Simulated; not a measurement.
# Pt_Mg in MgO (Fm-3m), charge 0, part 2 of 2

How does the lattice of MgO (Fm-3m) respond to Pt_Mg at charge 0, and which states lie at the filling edge? The model is a cell of 54 host atoms with 1 Mg taken out and 1 Pt put in.

Plane-wave PAW DFT, r2SCAN; relaxation and single points of a defect supercell.

So far. Step 2 (Geometry, r2SCAN): After 100 cycles the residual stands at 1.3, against 1.3 at cycle 51 and a least value of 0.35. The cap of 100 cycles in the input ended the loop.

## Step 4: Single point on the relaxed structure

Level of this step: plane-wave PAW DFT, r2SCAN; single point of a neutral defect supercell on the structure relaxed with r2SCAN; PAW set soft_1.

Defect states can disperse in a cell of this size, so the energy is taken again at a 2×2×2 shifted mesh, on the relaxed structure. This run also reports how far each state near the gap is spread.

The sampling is now a 2×2×2 shifted mesh.

q0.point/input.yaml

```yaml
crystal:
  checkpoint: "../q0.relax_smeared.run"
  host: checkpoint
basis:
  ecutwfc: 500
  xc_grid: 2
hamiltonian:
  xc: r2scan
  pseudopotentials: { kind: paw, paw: { folder: soft_1 } }
kpoints:
  mp_grid: { grid: [2, 2, 2], shift: [0.5, 0.5, 0.5] }
scf:
  occupations: { method: fermi_dirac, width: 0.01 }
  max_iter: 100
output:
  forces: true
  eigenvalues: true
  charged_corrections:
    epsilon: 3.24
    static_epsilon: 10.37
    defect_position: [0.666667, 0.666667, 0.333333]
  eigenstates: { localisation: true }
  populations: true
  band_densities: [{ bands: [v1, v1] }, { bands: [c1, c1] }]
  write_density: true
  write_potential: true
  volumetric_format: npy
checkpoint:
  read: "../q0.relax_smeared.run"
  write: "../q0.point.run"
  compress: false
  write_wavefunctions: false
  write_every: 100000
```

Command:

```sh
dft run input.yaml --threads 4 --pin off --max-ram 7536MiB --backend cpu --events-out ev --progress --plain --runs-dir out
```

Numbers of over 12 decimals in the logs are rounded to 6 here.

The program printed:

```text
[...]
crystal.checkpoint: the structure is that of <dir>, a `relax` run, at its step 10: its result, under r2scan at a charge of 0 e; 54 atoms read, 0 with a starting moment; crystal.structure_sha256 for this input is
[...]
Crystal: 54 atoms, lattice volume = 502.776 Å³
Basis set: ecut = 500 eV, 12675 PW (Γ), exchange–correlation on 144×144×144 points (8 copies of the dense FFT grid, shifted against one another)
Bands: 274, of which v1, the nominal top of the filled ones, is band 220 counted from 1 (219 counted from 0)
Symmetry: 1 space group operations
[...]
k-points: 4 of 8 (time reversal used)
[...]
SCF iter   7: F=-78058.587492 eV  HF=-78058.587492 eV  |F-HF|=6.17e-9  |Δ(HF+E_count)|=   1.84e-8  Δρ=2.60e-6  dr2=1.81e-8  dr2_τ=2.73e-9  ethr=2.27e-11  ⟨swp⟩=10.0  Hψ=6401  notcnv=0
SCF 1 converged in 7 iterations: F = -78058.587492 eV  dr2 = 1.81e-8
[...]
SCF converged after 7 iterations
Free energy (F): -78058.587492 eV
[...]
Internal energy: -78058.587492 eV  (E = F + TS)
E sigma→0 (E₀):  -78058.587492 eV
Fermi energy:    11.723099 eV
[...]
--- Forces (eV/Å), atoms counted from 1 ---
  atom   1  Mg     0.00338356     0.00353019     0.02627356
  atom   2  O     -0.00162970    -0.00092583     0.00085990
  [... 25 atoms left out ...]
  atom  28  O      0.03401751     0.03525473     0.05644041
  [... 3 atoms left out ...]
  atom  32  O     -0.03055369    -0.04275382     0.00996580
  atom  33  Mg    -0.00044805    -0.00978694     0.00514057
  atom  34  O      0.04385125     0.03087129    -0.01018463
  atom  35  Mg    -0.00116492    -0.00030266     0.01397908
  [... 8 atoms left out ...]
  atom  44  O     -0.04477055    -0.03041143     0.00990090
  [... 1 atom left out ...]
  atom  46  O      0.03003619     0.04317303    -0.01003824
  atom  47  Mg    -0.00089099    -0.00102238     0.01359766
  [... 2 atoms left out ...]
  atom  50  O     -0.03618082    -0.03436334    -0.05598116
  atom  51  Pt    -0.00121703     0.00128341    -0.00168728
  [... 3 atoms left out ...]
  max |Σ_I F_I| component: 1.78e-2 eV/Å
--- Band table (eV) ---
[...]
[... further k-points left out ...]
--- Löwdin populations: 54 sites ---
  site symbol       q [e]
     0     Mg      8.4328
     1      O      7.4250
  [... 25 atoms left out ...]
    27      O      7.4251
  [... 3 atoms left out ...]
    31      O      7.2404
    32     Mg      8.4343
    33      O      7.2403
    34     Mg      8.4345
  [... 8 atoms left out ...]
    43      O      7.2403
  [... 1 atom left out ...]
    45      O      7.2404
    46     Mg      8.4345
  [... 2 atoms left out ...]
    49      O      7.4251
    50     Pt     17.3182
  [... 3 atoms left out ...]
  spilling = 0.008329 (of n_electrons = 440.000000)
--- Band densities, each state counted as filled ---
  window                                       electrons  max residual (eV)  cut levels
  bands: [v1, v1]                               2.000000             1.2e-9           0
  bands: [c1, c1]                               2.000000             2.3e-4           0
```

It took 63 s on 4 threads of Arm Neoverse V1, shared host; peak memory 3.5 GiB; 4.1 min of CPU time.

Under r2SCAN at a 2×2×2 shifted mesh the largest force component on this structure is 0.06 eV/Å.

From eigenstates.tsv, first k-point; energies on the run's zero. The participation number counts the atoms that a state is spread over, of 54; bands count from 0.

```
spin  band  energy (eV)  occupation  participation  largest share on  share
both   214        8.082        2.00           24.7               O28   0.08
both   215        8.109        2.00           25.7               O28   0.07
both   216        8.987        2.00            2.8              Pt51   0.58
both   217        9.159        2.00            2.4              Pt51   0.63
both   218        9.173        2.00            2.5              Pt51   0.62
both   219       11.080        2.00            2.7              Pt51   0.56
both   220       12.442        0.00            2.9              Pt51   0.56
both   221       14.072        0.00           43.7              Pt51   0.07
both   222       15.868        0.00           31.8              Pt51   0.11
both   223       16.500        0.00           43.8              Pt51   0.06
both   224       16.827        0.00           41.3               O34   0.05
```

Under r2SCAN at the first k-point of a 2×2×2 shifted mesh, the highest filled state is spread over 3 of 54 atoms, and the lowest empty one, 1.36 eV above it, is spread over 3 of 54 atoms.

Valence electrons by atom (Löwdin), nearest atoms first, with the excess over far atoms of the same element, which can also hold differences between inequivalent host sites (the log counts sites from 0):

```
atom  distance from the centre (Å)  electrons  excess
Pt51                          0.01     17.318       -
 O34                          2.08      7.240  -0.185
 O32                          2.08      7.240  -0.185
 O44                          2.08      7.240  -0.185
 O46                          2.08      7.240  -0.185
 O28                          2.47      7.425   0.000
 O50                          2.48      7.425   0.000
Mg35                          2.97      8.435   0.000
```

Smooth density of the highest filled band in the ac plane at fractional y = 0.667, through the centre, with atoms of Mg and Pt within 0.45 Å of it.

Ten steps, logarithmic in the rise over the least value, from '_' (0.00 Å⁻³) to '@' (0.43 Å⁻³), each cell a mean:
```
__________________________________________________
__________________________________________________
__________________________________________________
__________________________________________________
__________________________________________________
__________________________________________________
__________________________________________________
__________________________________________________
__________________________________________________
__________________________________________________
________________________....______________________
______________________..::::______________________
______________________..--==--::==::______________
______________________..==**##==##**::____________
______________________..==##@@@@@@%%--....________
________________________::++##@@@@@@##++--..______
________________________..::::==@@@@@@%%**--______
__________________________..__--%%%%##%%**==..____
________________________________==**--++++--..____
__________________________________::....--::..____
________________________________________....______
__________________________________________________
__________________________________________________
__________________________________________________
```
Columns run along a (8.9 Å), rows up along c (8.9 Å). Atoms in or near the plane, at fractional coordinates: Mg at (0.00, 0.00), Mg at (0.00, 0.32), Mg at (0.00, 0.67), Mg at (0.33, 0.00), Mg at (0.33, 0.34), Mg at (0.33, 0.67), Mg at (0.67, 0.00), Pt at (0.67, 0.33), Mg at (0.67, 0.67).

Smooth density of the lowest empty band in the ac plane at fractional y = 0.667, through the centre, with atoms of Mg and Pt within 0.45 Å of it.

Ten steps, logarithmic in the rise over the least value, from '_' (0.00 Å⁻³) to '@' (0.47 Å⁻³), each cell a mean:
```
__________________________________________________
__________________________________________________
__________________________________________________
__________________________________________________
__________________________________________________
__________________________________________________
__________________________________________________
__________________________________________________
__________________________________________________
__________________________________________________
__________________________________________________
__________________________....____________________
________________________..--++++::________________
__________________________--##@@**----____________
__________________________..==@@@@%%##==__________
________________________..--##%%@@@@@@##::________
__________________________::**@@@@@@##++--________
____________________________::++**%%@@**..________
______________________________....==##**--________
____________________________________----::________
__________________________________________________
__________________________________________________
__________________________________________________
__________________________________________________
```
Columns run along a (8.9 Å), rows up along c (8.9 Å). Atoms in or near the plane, at fractional coordinates: Mg at (0.00, 0.00), Mg at (0.00, 0.32), Mg at (0.00, 0.67), Mg at (0.33, 0.00), Mg at (0.33, 0.34), Mg at (0.33, 0.67), Mg at (0.67, 0.00), Pt at (0.67, 0.33), Mg at (0.67, 0.67).

Electrostatic potential energy in the ac plane at fractional y = 0.667, through the centre, with atoms of Mg and Pt within 0.45 Å of it. With pseudopotentials it is smooth inside the atoms' cores, unlike the true potential.

Ten even steps from '0' (-76 eV) to '9' (12 eV), each cell a mean:
```
0169998510589996103899984
6579999864689999755899998
9899999998899999988999999
9999999999999999999999999
9999999999999999999999999
8999998789999987789999977
3799996236999973248999852
0389996102799983005899850
0169998400599996203799983
5579999864689999755899998
9899999998899999988999999
9999999999999999999999999
9999999999999988999999999
8999997679999965579999987
4799996226999952236999852
0389996101799962113799950
0169998511589984212599983
5479999875799998533699998
8889999999999999877899999
9999999999999999999999999
9999999999999999999999999
8999998789999987789999977
3799996226999973258999851
0279997101799983005999950
```
Columns run along a (8.9 Å; values clipped at the 3rd and 97th percentile), rows up along c (8.9 Å). Atoms in or near the plane, at fractional coordinates: Mg at (0.00, 0.00), Mg at (0.00, 0.32), Mg at (0.00, 0.67), Mg at (0.33, 0.00), Mg at (0.33, 0.34), Mg at (0.33, 0.67), Mg at (0.67, 0.00), Pt at (0.67, 0.33), Mg at (0.67, 0.67).

From the caveats of place-levels on the r2SCAN run of this state at a 2×2×2 shifted mesh, each cut to its opening words:

- charge 0: its alignment with the host at atomic sites is doubtful: the cell is too small to show whether the defect's potential has decayed: take a larger one

## Step 5: Outcome

```yaml
charge: 0
total_moment: none, the run has no spin polarisation
energy_over_the_lowest_state_of_this_charge_uncorrected: 0.32 eV
energy_gained_in_the_first_finished_relaxation_of_this_state_as_set_up: 2.82 eV, from the randomly displaced start
largest_displacement_from_the_ideal_sites: 0.37 Å
neighbours_of_pt51: O 2.08, O 2.08, O 2.08, O 2.08, O 2.47, O 2.47 Å
move_of_pt51_off_its_site: 0.00 Å
highest_filled_state_at_the_first_k_point: spread over 3 of 54 atoms
lowest_empty_state_at_the_first_k_point: 1.36 eV above it, spread over 3 of 54 atoms
```

**Reading.** At charge 0 the cell relaxes by 2.82 eV from its start (a figure that depends in part on that start) in its first finished relaxation; after the last one (r2SCAN) atoms stand up to 0.37 Å from the ideal sites; at the first k-point the highest filled state is spread over 3 of 54 atoms and the lowest empty one lies 1.36 eV above it. place-levels (r2SCAN) holds charge 0 at 2 μB (lowest) and 0 μB (0.32 eV over the lowest), and puts (+1/0) at 2.59 eV and (0/−1) at 4.27 eV above the valence top, with a gap of 5.68 eV. Another run of this charge, with another spin or start, lies 0.32 eV lower under r2SCAN at a 2×2×2 shifted mesh, so this is not the ground state. The energy fell by 2.819 eV from the randomly displaced start; against the sites as typed, O28 ends farthest off, by 0.37 Å, once the mean shift is taken out. Fixed occupations did not converge here, and a width of 0.01 eV did. What this leaves open: the images are only 8.9 Å apart; r2SCAN makes the gap too small and tends to spread out bound carriers; spin–orbit coupling, which can matter with heavy atoms, is left out.

[Logs are printed without paths, hosts, clocks, repeated set-up lines and the standing remarks that a program may print on its own settings, such as how far it seeks lower states.]

[Hosts, paths, dates, database ids (printed as entryN), source tags and the programs' standing remarks are cut or masked in the printed files.]

[A defect's name tells the site on which it was built; relaxed atoms can leave that site.]

[For some hosts the program warned that the k-mesh of the response run may be too coarse for force constants and the static dielectric constant; such warnings are not shown here.]
